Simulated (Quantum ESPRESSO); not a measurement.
# CsI (Pm-3m): functionals and potentials for phonons

How much do the vibrations of CsI (Pm-3m) move from one level of theory to another?

Method: DFT LDA, scalar-relativistic, plane waves, PseudoDojo norm-conserving pseudopotentials, in Quantum ESPRESSO 7.5.

This is a report of a sequence of runs, with most program output left out.

**1. Set-up**

It takes space group Pm-3m (No. 221, cubic). The conventional cell has a = 4.567 Å, b = 4.567 Å, c = 4.567 Å, α = 90.00°, β = 90.00°, γ = 90.00°. Nearest to Cs lie 8 I at 3.95 Å. Nearest to I lie 8 Cs at 3.95 Å. Farther neighbours and most contacts between anions are not listed.

**2. A first look**

Before anything dear is run, a loose run with smearing shows whether this is a metal and how far the cell is from rest.

File probe.in:

```
&control
   calculation = 'scf'
   prefix = 'x'
   outdir = './tmp'
   pseudo_dir = './pseudo'
   tprnfor = .true.
   tstress = .true.
   verbosity = 'high'
/
&system
   ibrav = 0
   nat = 2
   ntyp = 2
   ecutwfc = 70.0
   occupations = 'smearing'
   smearing = 'gaussian'
   degauss = 0.01
/
&electrons
   conv_thr = 1.0d-07
   mixing_beta = 0.7
   electron_maxstep = 100
/
ATOMIC_SPECIES
 Cs    132.9055  Cs.upf
 I     126.9045  I.upf
CELL_PARAMETERS angstrom
     4.566700000    0.000000000    0.000000000
     0.000000000    4.566700000    0.000000000
     0.000000000    0.000000000    4.566700000
ATOMIC_POSITIONS crystal
 Cs     0.000000000   0.000000000   0.000000000
 I      0.500000000   0.500000000   0.500000000
K_POINTS automatic
 4 4 4 0 0 0
```

Started as:

```console
$ OMP_NUM_THREADS=1 mpirun -n 4 pw.x -nk 4 -in probe.in > probe.out
```

Wall time 4.8 s (4 MPI ranks of Intel Xeon at 2.70GHz, shared host); 17 s of CPU time.

Numbers from this step:

* volume per atom: 47.62 Å³
* pressure: -1.403 GPa
* gap on the k-mesh: 3.523 eV

A gap of 3.5 eV opens on this mesh, so the crystal is taken as an insulator; the start stands at -1.4 GPa.

**3. Relaxation**

The relaxation runs at a cutoff a fifth above that of the response, since stress converges more slowly with the basis than frequencies do. Forces and stress are brought to rest with tight thresholds.

File relax.in:

```
&control
   calculation = 'vc-relax'
   prefix = 'x'
   outdir = './tmp'
   pseudo_dir = './pseudo'
   tprnfor = .true.
   tstress = .true.
   forc_conv_thr = 2.0d-05
   etot_conv_thr = 1.0d-07
   nstep = 40
/
&system
   ibrav = 0
   nat = 2
   ntyp = 2
   ecutwfc = 84
   occupations = 'fixed'
   nbnd = 10
/
&electrons
   conv_thr = 1.0d-11
   mixing_beta = 0.7
   electron_maxstep = 100
/
&ions
/
&cell
   press_conv_thr = 0.2
/
ATOMIC_SPECIES
 Cs    132.9055  Cs.upf
 I     126.9045  I.upf
CELL_PARAMETERS angstrom
     4.566700000    0.000000000    0.000000000
     0.000000000    4.566700000    0.000000000
     0.000000000    0.000000000    4.566700000
ATOMIC_POSITIONS crystal
 Cs     0.000000000   0.000000000   0.000000000
 I      0.500000000   0.500000000   0.500000000
K_POINTS automatic
 4 4 4 0 0 0
```

Started as:

```console
$ OMP_NUM_THREADS=1 mpirun -n 4 pw.x -nk 4 -in relax.in > relax.out
```

Run time: 55 s. Hardware: 4 MPI ranks; 3.7 min of CPU time.

Relaxation path:

| step | energy less that of the first step (eV) | largest force (eV/Å) | pressure (GPa) | volume (Å³) |
| --- | --- | --- | --- | --- |
| 1 | 0.0000 | 0.0000 | -1.40 | 95.24 |
| 2 | -0.0058 | 0.0000 | -1.33 | 94.56 |
| 3 | -0.0139 | 0.0000 | -1.23 | 93.55 |
| 4 | -0.0246 | 0.0000 | -1.06 | 92.04 |
| 5 | -0.0373 | 0.0000 | -0.76 | 89.82 |
| 6 | -0.0477 | 0.0000 | -0.23 | 86.55 |
| 7 | -0.0485 | 0.0000 | 0.03 | 85.19 |
| 8 | -0.0486 | 0.0000 | 0.00 | 85.33 |
| 9 | -0.0486 | 0.0000 | 0.00 | 85.33 |
| 10 | -0.0484 | 0.0000 | 0.00 | 85.33 |

| conventional cell, symmetrised | before | after | change |
| --- | --- | --- | --- |
| a (Å) | 4.567 | 4.403 | -3.6 % |
| b (Å) | 4.567 | 4.403 | -3.6 % |
| c (Å) | 4.567 | 4.403 | -3.6 % |
| volume (Å³/atom) | 47.62 | 42.67 | -10.4 % |

The relaxed structure:

```
Cs I
1.0
     4.40255    0.00000    0.00000
     0.00000    4.40255    0.00000
     0.00000    0.00000    4.40255
Cs I
1 1
Direct
  0.00000 0.00000 0.00000
  0.50000 0.50000 0.50000
```

The last row of the table of steps is pw.x's closing run on a basis chosen anew for the final cell, so its energy can jump.

This step gave:

```
volume per atom   : 42.67 Å³
pressure          : -0.002 GPa
gap on the k-mesh : 3.802 eV
```

The volume changes by -10.4 % from the cell with which this run began.

**4. Ground state**

Perturbation theory inherits every error of the wavefunctions, so the threshold is set near the limit of the arithmetic. With a gap, occupations are fixed, which also allows the response to an electric field.

File scf.in:

```
&control
   calculation = 'scf'
   prefix = 'x'
   outdir = './tmp'
   pseudo_dir = './pseudo'
   tprnfor = .true.
   tstress = .true.
/
&system
   ibrav = 0
   nat = 2
   ntyp = 2
   ecutwfc = 70.0
   occupations = 'fixed'
   nbnd = 10
/
&electrons
   conv_thr = 1.0d-12
   mixing_beta = 0.7
   electron_maxstep = 100
/
ATOMIC_SPECIES
 Cs    132.9055  Cs.upf
 I     126.9045  I.upf
CELL_PARAMETERS angstrom
     4.402551278    0.000000000    0.000000000
     0.000000000    4.402551278    0.000000000
     0.000000000    0.000000000    4.402551278
ATOMIC_POSITIONS crystal
 Cs     0.000000000   0.000000000   0.000000000
 I      0.500000000   0.500000000   0.500000000
K_POINTS automatic
 4 4 4 0 0 0
```

Started as:

```console
$ OMP_NUM_THREADS=1 mpirun -n 4 pw.x -nk 4 -in scf.in > scf.out
```

The job ended after 5.5 s (4 MPI ranks).

Read from the output:

| Property | Result |
| --- | --- |
| pressure | -0.003000 GPa |

The cell stands at -0.0030 GPa, close enough for phonons.

**5. Linear response at Γ**

At q = 0 one unit cell holds all displacements; symmetry groups them into irreducible representations that are solved one by one. The response to a field gives ε∞ and the Born charges, which polar modes need.

File ph.in:

```
phonons
&inputph
   prefix = 'x'
   outdir = './tmp'
   fildyn = 'g.dyn'
   tr2_ph = 1.0d-18
   epsil = .true.
/
0.000000000000 0.000000000000 0.000000000000
```

Started as:

```console
$ OMP_NUM_THREADS=1 mpirun -n 4 ph.x -nk 4 -in ph.in > ph.out
```

The job ended after 56 s (4 MPI ranks; 3.7 min of CPU time).

This step gave:

```yaml
miss_of_the_charge_sum_rule: 0.07480 e
largest_acoustic_frequency_at_the_zone_centre_before_the_sum_rule: 0.45 cm⁻¹
highest_optical_zone_centre_mode_no_lo_to_term: 67.8 cm⁻¹
lowest_optical_zone_centre_mode: 67.8 cm⁻¹
mean_high_frequency_dielectric_constant: 3.826
largest_born_charge_in_size_third_of_the_trace: 1.396 e
```

Born charge (rows field, columns displacement), before the sum rule (e), principal values of the symmetric part by kind of site:

| atom | atoms with these values | low | middle | high | mean |
| --- | --- | --- | --- | --- | --- |
| Cs1 | 1 | 1.32 | 1.32 | 1.32 | 1.32 |
| I2 | 1 | -1.40 | -1.40 | -1.40 | -1.40 |

In full for Cs1:

```
1.32 0.00 0.00
0.00 1.32 0.00
0.00 0.00 1.32
```

High-frequency dielectric tensor:

```
3.83 0.00 0.00
0.00 3.83 0.00
0.00 0.00 3.83
```

The acoustic modes at Γ come out as far as 0.5 cm⁻¹ from zero, where they should vanish, a small numerical error; the Born charges miss their sum rule by 0.075 e, too much: mesh or cutoff is short for the field response.

**6. Zone-centre analysis**

A rigid shift of the crystal must cost nothing, but grids and finite bases break this; the acoustic sum rule is imposed before the matrix is diagonalised again. With Born charges the intensities follow, and the static dielectric tensor.

File dynmat.in:

```
&input
   fildyn = 'g.dyn'
   asr = 'simple'
   fileig = 'dynmat.eig'
   lperm = .true.
/
```

Started as:

```console
$ dynmat.x -in dynmat.in > dynmat.out
```

Elapsed: 0.71 s, on 1 thread.

This step gave:

| Property | Result |
| --- | --- |
| mean static dielectric constant | 7.391 |

Unit eigenvectors of the mass-weighted matrix after the sum rule; no LO-TO term. Modes at Γ, with each element's share of the kinetic energy:

| mode | frequency (cm⁻¹) | symmetry | Cs % | I % |
| --- | --- | --- | --- | --- |
| 1 | 0.0 | acoustic | 51 | 49 |
| 2 | 0.0 | acoustic | 51 | 49 |
| 3 | 0.0 | acoustic | 51 | 49 |
| 4 | 67.8 | T1u | 49 | 51 |
| 5 | 67.8 | T1u | 49 | 51 |
| 6 | 67.8 | T1u | 49 | 51 |

Displacements in mode 5 (67.8 cm⁻¹), the largest set to 1:
```
Cs1  0.00  0.00 -0.95
I2   0.00  0.00  1.00
```

Degenerate modes summed, no LO-TO term. Infrared lines, with heights relative to the strongest:

| position (cm⁻¹) | lines merged | label | IR intensity, relative |
| --- | --- | --- | --- |
| 68 | 3 | T1u | 100 |

Static dielectric tensor (ions relaxed, fixed cell):

```
7.39 0.00 0.00
0.00 7.39 0.00
0.00 0.00 7.39
```

The rule moves no optical mode by more than 0.1 cm⁻¹.

**7. Modes along a direction of q (1 0 0)**

A longitudinal polar mode sets up a macroscopic field that stiffens it; the term hangs on the direction from which q goes to zero.

File dynmat.in:

```
&input
   fildyn = 'g.dyn'
   asr = 'simple'
   fileig = 'dynmat.eig'
   q(1) = 1.0
   q(2) = 0.0
   q(3) = 0.0
/
```

Started as:

```console
$ dynmat.x -in dynmat.in > dynmat.out
```

Wall time 0.73 s (1 thread).

Numbers from this step:

| Property | Result |
| --- | --- |
| highest mode moved by the LO-TO term | 94.23 cm⁻¹ |

Zone-centre frequencies as printed; negative means imaginary. Modes:

| mode | frequency (cm⁻¹) |
| --- | --- |
| 1 | 0 |
| 2 | 0 |
| 3 | 0 |
| 4 | 67.8 |
| 5 | 67.8 |
| 6 | 94.23 |

The field moves one mode, from 68 to 94 cm⁻¹; the others stay.

**8. Relaxing the cell and atoms, PBE, PseudoDojo NC**

Each level has its own equilibrium cell, and frequencies belong to that cell.

The potential files change with the level, under the same file names as before.

This step: DFT PBE, scalar-relativistic, plane waves, PseudoDojo norm-conserving pseudopotentials (Quantum ESPRESSO 7.5).

relax.in: that of step 3 with these lines changed.

```diff
@@ -33,5 +33,5 @@
 CELL_PARAMETERS angstrom
-     4.566700000    0.000000000    0.000000000
-     0.000000000    4.566700000    0.000000000
-     0.000000000    0.000000000    4.566700000
+     4.402551278    0.000000000    0.000000000
+     0.000000000    4.402551278    0.000000000
+     0.000000000    0.000000000    4.402551278
 ATOMIC_POSITIONS crystal
```

Started as:

```console
$ OMP_NUM_THREADS=1 mpirun -n 4 pw.x -nk 4 -in relax.in > relax.out
```

Run time: 71 s. Hardware: 4 MPI ranks; 4.7 min of CPU time.

Relaxation path:

| step | energy less that of the first step (eV) | largest force (eV/Å) | pressure (GPa) | volume (Å³) |
| --- | --- | --- | --- | --- |
| 1 | 0.0000 | 0.0000 | 2.68 | 85.33 |
| 2 | -0.0185 | 0.0000 | 2.38 | 86.50 |
| 3 | -0.0365 | 0.0000 | 2.08 | 87.80 |
| 4 | -0.0596 | 0.0000 | 1.67 | 89.77 |
| 5 | -0.0857 | 0.0000 | 1.12 | 92.79 |
| 6 | -0.1082 | 0.0000 | 0.46 | 97.43 |
| 7 | -0.1138 | 0.0000 | 0.07 | 100.91 |
| 8 | -0.1139 | 0.0000 | 0.01 | 101.54 |
| 9 | -0.1139 | 0.0000 | 0.00 | 101.60 |
| 10 | -0.1141 | 0.0000 | 0.00 | 101.60 |

| conventional cell, symmetrised | before | after | change |
| --- | --- | --- | --- |
| a (Å) | 4.403 | 4.666 | +6.0 % |
| b (Å) | 4.403 | 4.666 | +6.0 % |
| c (Å) | 4.403 | 4.666 | +6.0 % |
| volume (Å³/atom) | 42.67 | 50.80 | +19.1 % |

Final coordinates:

```xyz
2
Lattice="4.6662 0.0000 0.0000 0.0000 4.6662 0.0000 0.0000 0.0000 4.6662" Properties=species:S:1:pos:R:3 pbc="T T T"
Cs    0.0000    0.0000    0.0000
I     2.3331    2.3331    2.3331
```

Numbers from this step:

```yaml
volume_per_atom: 50.80 Å³
pressure: -0.002 GPa
gap_on_the_k_mesh: 3.679 eV
```

The volume changes by +19.1 % from the cell with which this run began.

**9. Ground state, PBE, PseudoDojo NC**

scf.in: that of step 4 with these lines changed.

```diff
@@ -25,5 +25,5 @@
 CELL_PARAMETERS angstrom
-     4.402551278    0.000000000    0.000000000
-     0.000000000    4.402551278    0.000000000
-     0.000000000    0.000000000    4.402551278
+     4.666165822    0.000000000    0.000000000
+     0.000000000    4.666165822    0.000000000
+     0.000000000    0.000000000    4.666165822
 ATOMIC_POSITIONS crystal
```

Started as:

```console
$ OMP_NUM_THREADS=1 mpirun -n 4 pw.x -nk 4 -in scf.in > scf.out
```

The job ended after 8.3 s (4 MPI ranks; 32 s of CPU time).

Read from the output:

```yaml
pressure: -0.004 GPa
```

**10. Zone-centre response, PBE, PseudoDojo NC**

It starts from a fresh copy of the ground state of step 9.

ph.in is that of step 5.

Started as:

```console
$ OMP_NUM_THREADS=1 mpirun -n 4 ph.x -nk 4 -in ph.in > ph.out
```

The job ended after 83 s (4 MPI ranks).

Read from the output:

- miss of the charge sum rule: 0.04141 e
- largest acoustic frequency at the zone centre before the sum rule: -1.46 cm⁻¹
- highest optical zone-centre mode (no LO-TO term): 46.23 cm⁻¹
- lowest optical zone-centre mode: 46.23 cm⁻¹
- mean high-frequency dielectric constant: 3.265
- largest Born charge in size (third of the trace): 1.366 e

Born charge (rows field, columns displacement), before the sum rule (e), principal values of the symmetric part by kind of site:

| atom | atoms with these values | low | middle | high | mean |
| --- | --- | --- | --- | --- | --- |
| Cs1 | 1 | 1.32 | 1.32 | 1.32 | 1.32 |
| I2 | 1 | -1.37 | -1.37 | -1.37 | -1.37 |

In full for Cs1:

```
1.32 0.00 0.00
0.00 1.32 0.00
0.00 0.00 1.32
```

The acoustic modes at Γ come out as far as 1.5 cm⁻¹ from zero, where they should vanish, a small numerical error; the Born charges miss their sum rule by 0.041 e, which is fair.

**11. Zone-centre analysis, PBE, PseudoDojo NC**

File dynmat.in:

```
&input
   fildyn = 'g.dyn'
   asr = 'simple'
   fileig = 'dynmat.eig'
   lperm = .true.
/
```

Started as:

```console
$ dynmat.x -in dynmat.in > dynmat.out
```

Run time: 0.7 s. Hardware: 1 thread.

Read from the output:

| Quantity | Value |
| --- | --- |
| highest optical zone-centre mode (no LO-TO term) | 46.25 cm⁻¹ |
| lowest optical zone-centre mode | 46.25 cm⁻¹ |
| mean static dielectric constant | 9.577 |

Unit eigenvectors of the mass-weighted matrix after the sum rule; no LO-TO term. The modes at Γ (shares of kinetic energy by element, %):

| mode | frequency (cm⁻¹) | symmetry | Cs % | I % |
| --- | --- | --- | --- | --- |
| 1 | 0.0 | acoustic | 51 | 49 |
| 2 | 0.0 | acoustic | 51 | 49 |
| 3 | 0.0 | acoustic | 51 | 49 |
| 4 | 46.2 | T1u | 49 | 51 |
| 5 | 46.2 | T1u | 49 | 51 |
| 6 | 46.2 | T1u | 49 | 51 |

With PBE and PseudoDojo NC the highest optical mode lies at 46 cm⁻¹, -31.8 % from the first level, in a cell 19.1 % larger.

**12. A frozen mode, PBE, PseudoDojo NC**

The atoms are moved along one mode, by 0.015 Å at most in any Cartesian component, and the restoring forces give its frequency without the response code: a check of the response kernel of this functional.

File frozen.in:

```
&control
   calculation = 'scf'
   prefix = 'x'
   outdir = './tmp'
   pseudo_dir = './pseudo'
   tprnfor = .true.
/
&system
   ibrav = 0
   nat = 2
   ntyp = 2
   ecutwfc = 70.0
   occupations = 'fixed'
   nbnd = 10
/
&electrons
   conv_thr = 1.0d-11
   mixing_beta = 0.7
   electron_maxstep = 100
/
ATOMIC_SPECIES
 Cs    132.9055  Cs.upf
 I     126.9045  I.upf
CELL_PARAMETERS angstrom
     4.666165822    0.000000000    0.000000000
     0.000000000    4.666165822    0.000000000
     0.000000000    0.000000000    4.666165822
ATOMIC_POSITIONS crystal
 Cs    -0.003069627   0.000000000   0.000000000
 I      0.503214631   0.500000000   0.500000000
K_POINTS automatic
 4 4 4 0 0 0
```

Started as:

```console
$ OMP_NUM_THREADS=1 mpirun -n 4 pw.x -nk 4 -in frozen.in > frozen.out
```

Run time: 14 s. Hardware: 4 MPI ranks.

Read from the output:

```
frequency from the forces      : 46.2 cm⁻¹
frequency from linear response : 46.2 cm⁻¹
```

The forces give 46.2 cm⁻¹ against 46.2 cm⁻¹ from linear response after the sum rule.

**13. The LO-TO splitting (0 0 1)**

File dynmat.in:

```
&input
   fildyn = 'g.dyn'
   asr = 'simple'
   fileig = 'dynmat.eig'
   q(1) = 0.0
   q(2) = 0.0
   q(3) = 1.0
/
```

Started as:

```console
$ dynmat.x -in dynmat.in > dynmat.out
```

Wall time 0.75 s (1 thread).

Numbers from this step:

```
highest mode moved by the LO-TO term : 79.21 cm⁻¹
```

Zone-centre frequencies as printed; negative means imaginary. Modes:

| mode | frequency (cm⁻¹) |
| --- | --- |
| 1 | 0 |
| 2 | 0 |
| 3 | 0 |
| 4 | 46.25 |
| 5 | 46.25 |
| 6 | 79.21 |

The field moves one mode, from 46 to 79 cm⁻¹; the others stay.

**14. Relaxing the cell and atoms, PBEsol, PseudoDojo NC**

The potential files change with the level, under the same file names as before.

This step: DFT PBEsol, scalar-relativistic, plane waves, PseudoDojo norm-conserving pseudopotentials (Quantum ESPRESSO 7.5).

relax.in is that of step 8.

Started as:

```console
$ OMP_NUM_THREADS=1 mpirun -n 4 pw.x -nk 4 -in relax.in > relax.out
```

It took 52 s on 4 MPI ranks; 3.4 min of CPU time.

The steps of the relaxation:

| step | energy less that of the first step (eV) | largest force (eV/Å) | pressure (GPa) | volume (Å³) |
| --- | --- | --- | --- | --- |
| 1 | 0.0000 | 0.0000 | 1.09 | 85.33 |
| 2 | -0.0031 | 0.0000 | 0.99 | 85.81 |
| 3 | -0.0062 | 0.0000 | 0.89 | 86.34 |
| 4 | -0.0102 | 0.0000 | 0.73 | 87.13 |
| 5 | -0.0149 | 0.0000 | 0.51 | 88.33 |
| 6 | -0.0190 | 0.0000 | 0.21 | 90.15 |
| 7 | -0.0199 | 0.0000 | 0.01 | 91.50 |
| 8 | -0.0199 | 0.0000 | 0.00 | 91.61 |
| 9 | -0.0199 | 0.0000 | 0.00 | 91.61 |
| 10 | -0.0200 | 0.0000 | 0.00 | 91.61 |

| conventional cell, symmetrised | before | after | change |
| --- | --- | --- | --- |
| a (Å) | 4.403 | 4.508 | +2.4 % |
| b (Å) | 4.403 | 4.508 | +2.4 % |
| c (Å) | 4.403 | 4.508 | +2.4 % |
| volume (Å³/atom) | 42.67 | 45.80 | +7.4 % |

Final coordinates:

```
Cs I
1.0
     4.50793    0.00000    0.00000
     0.00000    4.50793    0.00000
     0.00000    0.00000    4.50793
Cs I
1 1
Direct
  0.00000 0.00000 0.00000
  0.50000 0.50000 0.50000
```

Numbers from this step:

```
volume per atom   : 45.80 Å³
pressure          : 0 GPa
gap on the k-mesh : 3.837 eV
```

The volume changes by +7.4 % from the cell with which this run began.

**15. Ground state, PBEsol, PseudoDojo NC**

scf.in: that of step 9 with these lines changed.

```diff
@@ -25,5 +25,5 @@
 CELL_PARAMETERS angstrom
-     4.666165822    0.000000000    0.000000000
-     0.000000000    4.666165822    0.000000000
-     0.000000000    0.000000000    4.666165822
+     4.507931366    0.000000000    0.000000000
+     0.000000000    4.507931366    0.000000000
+     0.000000000    0.000000000    4.507931366
 ATOMIC_POSITIONS crystal
```

Started as:

```console
$ OMP_NUM_THREADS=1 mpirun -n 4 pw.x -nk 4 -in scf.in > scf.out
```

Elapsed: 7.1 s, on 4 MPI ranks; 27 s of CPU time.

Numbers from this step:

```
pressure : -0.002 GPa
```

(Continued in part 2 of 2.)

[Host names and launcher messages were left out of these logs when they were recorded.]

[Logs are printed without paths, hosts, clocks, repeated set-up lines and the standing remarks that a program may print on its own settings, such as how far it seeks lower states.]

[Hosts, paths, dates, database ids (printed as entryN), source tags and the programs' standing remarks are cut or masked in the printed files.]
